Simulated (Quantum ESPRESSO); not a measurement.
Entries from a set of simulations; values are calculated unless marked as measured.

```
Ti K ELNES/XANES of TiCl3 (P-31m) from DFT
1.0
     6.13848    0.00000    0.00000
    -3.06924    5.31608    0.00000
     0.00000    0.00000    6.35004
Ti Cl
2 6
Direct
  0.33333 0.66667 0.00000
  0.66667 0.33333 0.00000
  0.00000 0.64304 0.22193
  0.64304 0.00000 0.22193
  0.35696 0.00000 0.77807
  0.00000 0.35696 0.77807
  0.35696 0.35696 0.22193
  0.64304 0.64304 0.77807
# method: X-ray absorption near-edge structure, plane-wave PAW PBEsol, one-electron final states by a Lanczos continued fraction (and 2 further levels or steps)
# program: Quantum ESPRESSO 7.5
# settings of one run: absorber element Ti, edge K, core hole XCH, operator dipole, 5×5×4 k-mesh, broadening Lorentzian half width 0.4 eV, core width tabulated 0.94 eV, cutoff 45 Ry, hole distance 6.138 Å
# notes: 2 further runs of this session are left out of this account as redundant. The unit cell’s mesh shows no gap over 0.35 eV. That is right for a metallic compound; for a small-gap or correlated insulator it would be the fault of the functional or of the assumed magnetic order, and the hole would be screened too well. The holes are only 6.1 Å apart, so the shape is probably not converged with cell size; no larger cell was run here. The structure is a computed Materials Project entry and may be a hypothetical form.
# absorber and edge: Ti K, atom 1 of the ground-state input (counted from 1)
# surroundings: 6 Cl at 2.43 Å (octahedral, site symmetry 32)
# highest intensity below 24 eV: 9.6 eV above the zero, height 2.43
# photon energy of the zero, with the added terms: 4956.5 eV (raw 4979.4 eV; PBEsol puts this hole about 6 eV below PBE, itself good to a few eV)
```

Measured cost of this study's runs, whether or not they are used above (PBEsol, TiCl3, 8 atoms), on shared hosts:

| program | run | k-mesh | cutoff | core hole | hardware | runs | wall time |
| --- | --- | --- | --- | --- | --- | --- | --- |
| Quantum ESPRESSO's pw.x | SCF | 5×5×4 | 45 Ry | – | 4 MPI ranks of Intel Xeon at 2.60GHz (Ice Lake) | 2 | 26 to 36 s each |
| Quantum ESPRESSO's xspectra.x | absorption spectrum | 5×5×4 | 45 Ry | – | 4 MPI ranks of Intel Xeon at 2.60GHz (Ice Lake) | 1 | 2.2 min |
| Quantum ESPRESSO's xspectra.x | a stored spectrum broadened anew | 5×5×4 | 45 Ry | – | 1 thread of Intel Xeon at 2.60GHz (Ice Lake) | 1 | 3.8 s |
| Quantum ESPRESSO's ld1.x | pseudopotential | – | – | XCH | 1 thread of Intel Xeon at 2.60GHz (Ice Lake) | 1 | 0.94 s |
| Quantum ESPRESSO's pw.x | SCF | 5×5×4 | 45 Ry | XCH | 4 MPI ranks of Intel Xeon at 2.60GHz (Ice Lake) | 2 | 39 s each |
| Quantum ESPRESSO's xspectra.x | absorption spectrum | 5×5×4 | 45 Ry | XCH | 4 MPI ranks of Intel Xeon at 2.60GHz (Ice Lake) | 2 | 2.1 to 2.3 min each |
| Quantum ESPRESSO's xspectra.x | a stored spectrum broadened anew | 5×5×4 | 45 Ry | XCH | 1 thread of Intel Xeon at 2.60GHz (Ice Lake) | 1 | 3.8 s |
| Quantum ESPRESSO's ld1.x | pseudopotential | – | – | HCH | 1 thread of Intel Xeon at 2.60GHz (Ice Lake) | 1 | 0.94 s |
| Quantum ESPRESSO's pw.x | SCF | 5×5×4 | 45 Ry | HCH | 4 MPI ranks of Intel Xeon at 2.60GHz (Ice Lake) | 1 | 37 s |
| Quantum ESPRESSO's xspectra.x | absorption spectrum | 5×5×4 | 45 Ry | HCH | 4 MPI ranks of Intel Xeon at 2.60GHz (Ice Lake) | 1 | 2.1 min |
| Quantum ESPRESSO's pw.x | SCF (altered settings) | 5×5×4 | 20 Ry | – | 4 MPI ranks of Intel Xeon at 2.60GHz (Ice Lake) | 1 | 9.2 s |
| Quantum ESPRESSO's pw.x | SCF (altered settings) | 5×5×4 | 20 Ry | XCH | 4 MPI ranks of Intel Xeon at 2.60GHz (Ice Lake) | 1 | 14 s |
| Quantum ESPRESSO's xspectra.x | absorption spectrum (altered settings) | 3×3×3 | 20 Ry | XCH | 4 MPI ranks of Intel Xeon at 2.60GHz (Ice Lake) | 1 | 12 s |

Each time is that of one step. Some steps read the files of earlier runs, which need not all be listed here.

[Logs are printed without paths, hosts, clocks, repeated set-up lines and the standing remarks that a program may print on its own settings, such as how far it seeks lower states.]

[Hosts, paths, dates, database ids (printed as entryN), source tags and the programs' standing remarks are cut or masked in the printed files.]

[Lists of maxima count a maximum above −3 eV only where it reaches 4 % of the highest in the window and stands out from its surroundings by 2 % of it (1.5 % where it reaches 55 %); shoulders and weaker maxima are passed over, and of the rest the first, up to two pre-edge ones and the few strongest are named.]
